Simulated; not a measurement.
# BAs: dynamical quadrupoles

Wanted: dynamical quadrupoles and the clamped-ion piezoelectric tensor of BAs.

Method: DFT LDA, scalar-relativistic, plane waves, norm-conserving pseudopotentials.

### 1. The starting structure

The structure is cubic, space group F-43m (No. 216). Conventional cell: a = 4.777 Å, b = 4.777 Å, c = 4.777 Å, α = 90.00°, β = 90.00°, γ = 90.00°. Nearest to B lie 4 As at 2.07 Å. Nearest to As lie 4 B at 2.07 Å. Farther neighbours are not listed.

### 2. The cell as tabulated

The cell keeps its given size, so that the results do not carry the functional's error in volume. Symmetry or small forces leave the ions in place.

File input.yaml:

```yaml
crystal:
  lattice:
    - [0.0, 2.3885, 2.3885]
    - [2.3885, 0.0, 2.3885]
    - [2.3885, 2.3885, 0.0]
  atoms:
    - { symbol: B, position: [0.0, 0.0, 0.0] }
    - { symbol: As, position: [0.75, 0.75, 0.75] }
kpoints:
  mp_grid: { grid: [10, 10, 10] }
hamiltonian:
  xc: lda
  pseudopotentials: { kind: nc }
scf:
  occupations: { method: gaussian, width: 0.02 }
output:
  forces: true
  stress: true
  eigenvalues: true
  populations: true
```

On the command line:

```console
dft run input.yaml --threads 4 --pin off --max-ram 9216MiB --backend cpu --events-out ev --progress --plain --runs-dir out
```

Numbers of over 12 decimals in the logs are rounded to 6 here.

The log of the run:

```text
Engine: dft, aarch64-unknown-linux-gnu
Pseudopotentials: kind: nc
Pseudopotential: B, nc, valence charge 3, recommended cutoff 1034.032677 eV (normal), B.nc.paw (PseudoDojo's, or run here from an input of PseudoDojo's)
Pseudopotential: As, nc, valence charge 15, recommended cutoff 1088.45545 eV (normal), As.nc.paw (PseudoDojo's, or run here from an input of PseudoDojo's)
Functional definition: SPW92
  exchange = slater_x
  correlation = pw_c
Crystal: 2 atoms, lattice volume = 27.252 Å³
Basis set: ecut = 1088.45545 eV, 2229 PW (Γ)
Bands: 13, of which v1, the nominal top of the filled ones, is band 9 counted from 1 (8 counted from 0)
Symmetry: 24 space group operations
Space group: F-43m (ITA 216), of the structure as read, at distance tolerance 3.0e-5 Å
k-points: 47 of 1000 (time reversal used)
Non-local potential: B, projectors of the file, l = 0: 2, l = 1: 2
Non-local potential: As, projectors of the file, l = 0: 2, l = 1: 2, l = 2: 2
Initial density: superposition of atomic densities (chi_scale 0.1, normalization cell, long waves kept (reshape's long-wave potential 0.00 eV rms))
Initial wavefunctions: pseudopotential atomic-orbital guess
Functional: x = slater, c = lda
SCF iter   1: F=—  HF=-2965.011565 eV  |F-HF|=—  |Δ(HF+E_count)|=         —  Δρ=7.92e-2  dr2=2.25e0  ethr=3.10e-3  ⟨swp⟩=6.0  Hψ=3837  notcnv=0
preconditioner: auto → none  [insulator: Δε(μ)=1.796 eV  Ē_g=12.409 eV  σ=0.020 eV  W_gap=1.00  n_scr=8 (ndim 8)  ℏωp=20.1 eV  f_vac=0.000  D(μ)=0.00/eV (n_scr^D=0)  ε∞_Penn≈3.6]
SCF iter   2: F=—  HF=-2964.321829 eV  |F-HF|=—  |Δ(HF+E_count)|=   6.90e-1  Δρ=2.61e-2  dr2=1.65e-1  ethr=3.10e-3  ⟨swp⟩=3.0  Hψ=1495  notcnv=0
SCF iter   3: F=—  HF=-2964.277708 eV  |F-HF|=—  |Δ(HF+E_count)|=   4.41e-2  Δρ=1.10e-2  dr2=2.07e-2  ethr=9.17e-4  ⟨swp⟩=2.9  Hψ=1017  notcnv=0
SCF iter   4: F=—  HF=-2964.273019 eV  |F-HF|=—  |Δ(HF+E_count)|=   4.69e-3  Δρ=2.99e-3  dr2=1.52e-3  ethr=1.15e-4  ⟨swp⟩=2.0  Hψ=826  notcnv=0
SCF iter   5: F=—  HF=-2964.272744 eV  |F-HF|=—  |Δ(HF+E_count)|=   2.75e-4  Δρ=3.28e-4  dr2=1.41e-5  ethr=8.42e-6  ⟨swp⟩=2.3  Hψ=755  notcnv=0
SCF iter   6: F=—  HF=-2964.272737 eV  |F-HF|=—  |Δ(HF+E_count)|=   7.28e-6  Δρ=4.89e-5  dr2=3.70e-7  ethr=7.84e-8  ⟨swp⟩=2.1  Hψ=951  notcnv=0
SCF iter   7: F=-2964.272737 eV  HF=-2964.272737 eV  |F-HF|=6.11e-9  |Δ(HF+E_count)|=   8.98e-8  Δρ=9.10e-6  dr2=1.27e-8  ethr=5.56e-10  ⟨swp⟩=6.7  Hψ=3072  notcnv=0
SCF 1 converged in 7 iterations: F = -2964.272737 eV  dr2 = 1.27e-8
SCF converged after 7 iterations
Free energy (F): -2964.272737 eV
Harris-Foulkes:  -2964.272737 eV  (|F-HF|=6.11e-9)
Internal energy: -2964.272737 eV  (E = F + TS)
E sigma→0 (E₀):  -2964.272737 eV
Fermi energy:    11.629928 eV
--- Per-component energies (eV) ---
  E_band       = -212.871696
  E_kinetic    = 2126.620108
  E_local      = -2141.247916  (includes V_loc(G=0)·N_el)
  E_nonlocal   = -1384.202257
  E_hartree    = 830.352988
  E_xc         = -670.020663
  E_vxc        = -474.747396  (∫ρ·V_xc dr)
  E_ewald      = -1725.774997
  E_smearing   = -0.000000  (= −TS)
  E_closure    = -0.000000  (closes the sum)
  Σ components = -2964.272737   (vs F -2964.272737, Δ=0.00e0)
--- Forces (eV/Å), atoms counted from 1 ---
  atom   1  B     -0.00000000     0.00000000    -0.00000000
  atom   2  As     0.00000000    -0.00000000    -0.00000000
  max |Σ_I F_I| component: 3.33e-16 eV/Å
--- Stress (GPa, compression-positive) ---
       -3.929637      -0.000000      -0.000000
        0.000000      -3.929637       0.000000
        0.000000       0.000000      -3.929637
  P = ⅓ Tr σ = -3.9296 GPa (-39.296 kbar)
--- Band table (eV; the first three rows and the last of 47) ---
  k-point 0: bands = [... 5 lower, -4.3321, 11.0599, 11.0599, 11.0599, 14.3245, 14.3245, 14.3245, 15.7104]
  k-point 1: bands = [... 5 lower, -4.1687, 9.6714, 10.7596, 10.7596, 14.4526, 14.7201, 14.7201, 16.5910]
  k-point 2: bands = [... 5 lower, -3.6868, 7.3143, 10.1874, 10.1874, 14.2395, 15.4352, 15.4352, 18.1864]
  k-point 46: bands = [... 5 lower, -0.0772, 3.0735, 5.6993, 5.9504, 15.5694, 15.8461, 18.8758, 18.9104]
--- Löwdin populations: 2 sites ---
  site symbol       q [e]
     0      B      3.6216
     1     As     14.3424
  spilling = 0.001997 (of n_electrons = 18.000000)
```

Wall time 1.8 s (4 threads of Arm Neoverse V1, shared host); peak memory 0.36 GiB.

This step gave:

```yaml
free_energy: -2964.2727 eV
pressure: -3.930 GPa
energy_per_atom: -1482.1364 eV
volume_per_atom: 13.63 Å³/atom
vbm_k: 0, 0, 0
cbm_k: 0, 0.4, 0.4
gap_on_the_ground_state_mesh: 1.140 eV
direct_gap_on_the_ground_state_mesh: 3.265 eV
```

At this level the gap is 1.14 eV on the k-mesh of the self-consistent run, which can miss the band edges.

### 3. Dynamical quadrupoles, k-mesh 10×10×10

Beyond the dipole, a moving atom induces a quadrupole, which enters the long-range coupling of acoustic modes.

input.yaml, the sections that differ from step 2:

```yaml
scf:
  occupations: { method: fixed }
output:
  eigenvalues: true
phonons:
  method: dfpt
  dielectric: true
  rigid_motions: translations
  dynamical_quadrupoles: true
# crystal, kpoints, hamiltonian: as in step 2
```

The log of the run:

```text
[...]
Crystal: 2 atoms, lattice volume = 27.252 Å³
Basis set: ecut = 1088.45545 eV, 2229 PW (Γ), exchange–correlation on 80×80×80 points (8 copies of the dense FFT grid, shifted against one another)
Bands: 13, of which v1, the nominal top of the filled ones, is band 9 counted from 1 (8 counted from 0)
Symmetry: 24 space group operations
k-points: 171 of 1000 (irreducible under 4 space group operations, time reversal used)
[...]
SCF iter   1: F=—  HF=-2965.011632 eV  |F-HF|=—  |Δ(HF+E_count)|=         —  Δρ=7.92e-2  dr2=2.25e0  ethr=3.10e-3  ⟨swp⟩=4.4  Hψ=11458  notcnv=0  defer=313
[...]
SCF iter   9: F=-2964.272737 eV  HF=-2964.272737 eV  |F-HF|=3.18e-12  |Δ(HF+E_count)|=  4.09e-11  Δρ=2.43e-7  dr2=4.24e-12  ethr=1.00e-12  ⟨swp⟩=9.0  Hψ=12962  notcnv=0
SCF 1 converged in 9 iterations: F = -2964.272737 eV  dr2 = 4.24e-12
NSCF: frozen V_eff on 2 k-points
DFPT response loops at Γ: preconditioner auto → none (the input reference at scf.mixing.eps_inf says where Resta's filter doesn't serve); β = 0.50; Broyden in place of MSR1
WARN: field response: the 10×10×10 k-mesh looks too coarse for the field response at k = (0.0000, 0.0000, 0.0000), direct gap 3.265 eV: take ε∞, Z* and everything formed from them as unconverged in the mesh. The response there varies over an interband length of 2.59 Å as this mesh's differences read it, which a coarse mesh reads short; the mesh's real-space period, 33.8 Å, is under 14 times that, 36.2 Å: field_mesh: auto, beside no phonons.dynamical_quadrupoles, solves it inside a basis that this mesh spans and, under method: fd, where it gets none, on a denser mesh; else type a denser kpoints.mp_grid, and compare
phonons.dynamical_quadrupoles, q = [0.0137, 0.0225, 0.0190]: solved on the whole k mesh, with every displacement of the atoms that it solves, because it does not carry the k mesh onto itself
[...]
DFPT response loops at q = (0.013730, 0.022468, 0.019001) (fractional): preconditioner auto → none (the input reference at scf.mixing.eps_inf says where Resta's filter doesn't serve); β = 0.50; Anderson in place of MSR1
[...]
SCF converged after 9 iterations
Free energy (F): -2964.272737 eV
[...]
Internal energy: -2964.272737 eV  (E = F + TS)
E sigma→0 (E₀):  -2964.272737 eV
Fermi energy:    11.059936 eV
[...]
--- Band table (eV; the first three rows and the last of 171) ---
  k-point 0: bands = [... 5 lower, -4.3321, 11.0599, 11.0599, 11.0599, 14.3245, 14.3245, 14.3245, 15.7104]
  k-point 1: bands = [... 5 lower, -4.1686, 9.6714, 10.7597, 10.7597, 14.4526, 14.7201, 14.7201, 16.5911]
  k-point 2: bands = [... 5 lower, -3.6868, 7.3144, 10.1874, 10.1874, 14.2395, 15.4353, 15.4353, 18.1864]
  k-point 170: bands = [... 5 lower, -0.2726, 3.1849, 5.3605, 6.5601, 15.7478, 16.7425, 17.8912, 19.0860]
--- Phonons (Γ-DFPT): 2 representative perturbations + reference, on 171 of 1000 k-points (Σ response iterations 11) ---
  k mesh reduced under 4 symmetry operations, with k and −k counted as one. Each operation leaves every solved perturbation unchanged. A smaller set is not considered because the run solves the response to a homogeneous field
  ASR residual: 2.878e-4 → 0.000e0 eV/Å²; symmetrization residual: 4.998e-6 eV/Å²
  ASR residual per site (eV/Å²): 4.28e-5 2.88e-4
  Γ frequencies (cm⁻¹): 0.00 0.00 0.00 680.69 680.69 680.69
  ε∞ (high-frequency dielectric tensor):
        9.637741     0.000000     0.000000
       -0.000000     9.637741     0.000000
        0.000000     0.000000     9.637741
  ε⁰ (static dielectric tensor: ions relaxed, cell fixed):
        9.724079     0.000000    -0.000000
       -0.000000     9.724079    -0.000000
        0.000000    -0.000000     9.724079
  ε⁰ − ε∞ (ionic part):
        0.086338    -0.000000    -0.000000
       -0.000000     0.086338    -0.000000
       -0.000000    -0.000000     0.086338
  softest optical mode at Γ: 680.69 cm⁻¹; the repairs (sum rule, projections) moved no ω² at Γ by more than (1.35 cm⁻¹)²
  Born effective charges Z* (e; rows j = field, columns β = displacement):
    site 0:
        -0.45750   -0.00000    0.00000
         0.00000   -0.45750    0.00000
         0.00000   -0.00000   -0.45750
    site 1:
         0.45750    0.00000   -0.00000
        -0.00000    0.45750   -0.00000
        -0.00000    0.00000    0.45750
  Z* charge neutrality: 1.314e-5 e pre-enforcement
  k-mesh period / interband length: 33.8 Å / 2.59 Å = 13.05 at k = (0.0000, 0.0000, 0.0000), direct gap 3.265 eV — UNDER 14: by this measure the k-mesh is too coarse for the response
  optical modes at Γ without the LO–TO term, one row a degenerate level:
      ω (cm⁻¹)  modes    IR ((D/Å)²/amu)
        680.69      3             1.5334
  optical modes at Γ + LO–TO along q̂ = [1.0000, 0.0000, 0.0000]:
      ω (cm⁻¹)  modes    IR ((D/Å)²/amu)
        680.69      2             1.0223
        683.73      1             0.5111
  optical modes at Γ + LO–TO along q̂ = [0.0000, 1.0000, 0.0000]:
      ω (cm⁻¹)  modes    IR ((D/Å)²/amu)
        680.69      2             1.0223
        683.73      1             0.5111
  optical modes at Γ + LO–TO along q̂ = [0.0000, 0.0000, 1.0000]:
      ω (cm⁻¹)  modes    IR ((D/Å)²/amu)
        680.69      2             1.0223
        683.73      1             0.5111
  Dynamical quadrupoles Q (e·Å), at zero macroscopic field:
    site 0          xx        yy        zz        yz        xz        xy
      x         0.0000    0.0000    0.0000   -4.0104    0.0000   -0.0000
      y        -0.0000    0.0000   -0.0000   -0.0000   -4.0104    0.0000
      z         0.0000    0.0000    0.0000   -0.0000   -0.0000   -4.0104
    site 1          xx        yy        zz        yz        xz        xy
      x        -0.0000   -0.0000   -0.0000    3.9101   -0.0000    0.0000
      y         0.0000    0.0000    0.0000    0.0000    3.9101   -0.0000
      z        -0.0000   -0.0000    0.0000    0.0000    0.0000    3.9101
  Q's dependence on the step in q: 1.51e-2 e·Å; a scale of what the loops' stops leave: 3.42e-4 e·Å; fit residual: 3.93e-5 e·Å
  Born charges from the same solves miss those of the field response on the same k-mesh (before the sum rule is enforced) by 9.62e-3 e
  Clamped-ion proper piezoelectric tensor, from the sum of Q over the cell (C/m²):
                    xx        yy        zz        yz        xz        xy
      x       -0.00000   0.00000   0.00000   0.02950  -0.00000   0.00000
      y        0.00000   0.00000   0.00000  -0.00000   0.02950  -0.00000
      z       -0.00000   0.00000   0.00000   0.00000  -0.00000   0.02950
```

Elapsed: 17 min, on 4 threads; peak memory 5.6 GiB; 64 min of CPU time.

Numbers from this step:

- CBM k: 0.4, 0, 0.4
- Γ frequencies: 0, 0, 0, 680.7, 680.7, 680.7 cm⁻¹ (negative: imaginary), no LO-TO term
- point group: -43m

ε∞:

```
9.64 0.00 0.00
0.00 9.64 0.00
0.00 0.00 9.64
```

Born charge (rows field, columns displacement) (e), principal values of the symmetric part by kind of site:

```csv
atom,atoms with these values,low,middle,high,mean
B1,1,-0.4575,-0.4575,-0.4575,-0.4575
As2,1,0.4575,0.4575,0.4575,0.4575
```

In full for B1:

```
-0.4575  0.0000  0.0000
 0.0000 -0.4575  0.0000
 0.0000  0.0000 -0.4575
```

ε₀ (ions relaxed, fixed cell):

```
9.72 0.00 0.00
0.00 9.72 0.00
0.00 0.00 9.72
```

No LO-TO term; unit eigenvectors of the mass-weighted matrix. Modes at Γ, with each element's share of the kinetic energy:

```
mode  frequency (cm⁻¹)  symmetry  B %  As %
   1               0.0        T2   13    87
   2               0.0        T2   13    87
   3               0.0        T2   13    87
   4             680.7        T2   87    13
   5             680.7        T2   87    13
   6             680.7        T2   87    13
```

Displacements in mode 6 (680.7 cm⁻¹), the largest set to 1:
```
B1   0.00  0.00  1.00
As2  0.00  0.00 -0.14
```

Transverse modes. Infrared lines, with heights relative to the strongest:

```csv
position (cm⁻¹),label,"IR intensity ((D/A)^2/amu), degenerate modes summed, relative"
681,T2,100
```

The reflectivity, E along x has structure finer than the step of the table below, so its rows give means over 50 cm⁻¹, whole bins alone (the curve runs from 5 to 1139 cm⁻¹). Peaks (cm⁻¹: height): 674.8: 0.308.

Lorentz oscillators from the run's modes, damping 2 % of each frequency (typed, at least 3 cm⁻¹). Table of reflectivity, E along x by wavenumber; means over each step:

wavenumber (cm⁻¹), reflectivity, E along x and a bar from the least value:
```
       50      0.265 ##############
      100      0.265 ##############
      150      0.265 ##############
      200      0.265 ##############
      250      0.265 ##############
      300      0.265 ##############
      350      0.265 ##############
      400      0.265 ##############
      450      0.266 ##############
      500      0.267 ###############
      550      0.268 ################
      600      0.271 ###################
      650      0.284 ##############################
      700      0.249 
      750      0.254 #####
      800      0.258 ########
      850      0.260 #########
      900      0.261 ##########
      950      0.261 ##########
     1000      0.261 ##########
     1050      0.262 ###########
     1100      0.262 ###########
```

Quadrupole components over 0.05 e·Å (displacement β, moment γδ):

| atom | β | γδ | Q (e·Å) |
| --- | --- | --- | --- |
| B1 | x | yz | -4.01 |
| B1 | y | xz | -4.01 |
| B1 | z | xy | -4.01 |
| As2 | x | yz | 3.91 |
| As2 | y | xz | 3.91 |
| As2 | z | xy | 3.91 |

(Continued in part 2 of 2.)

[Launcher and loader lines and one remark on files are left out of these logs.]

[Logs are printed without paths, hosts, clocks, repeated set-up lines and the standing remarks that a program may print on its own settings, such as how far it seeks lower states.]

[Hosts, paths, dates, database ids (printed as entryN), source tags and the programs' standing remarks are cut or masked in the printed files.]
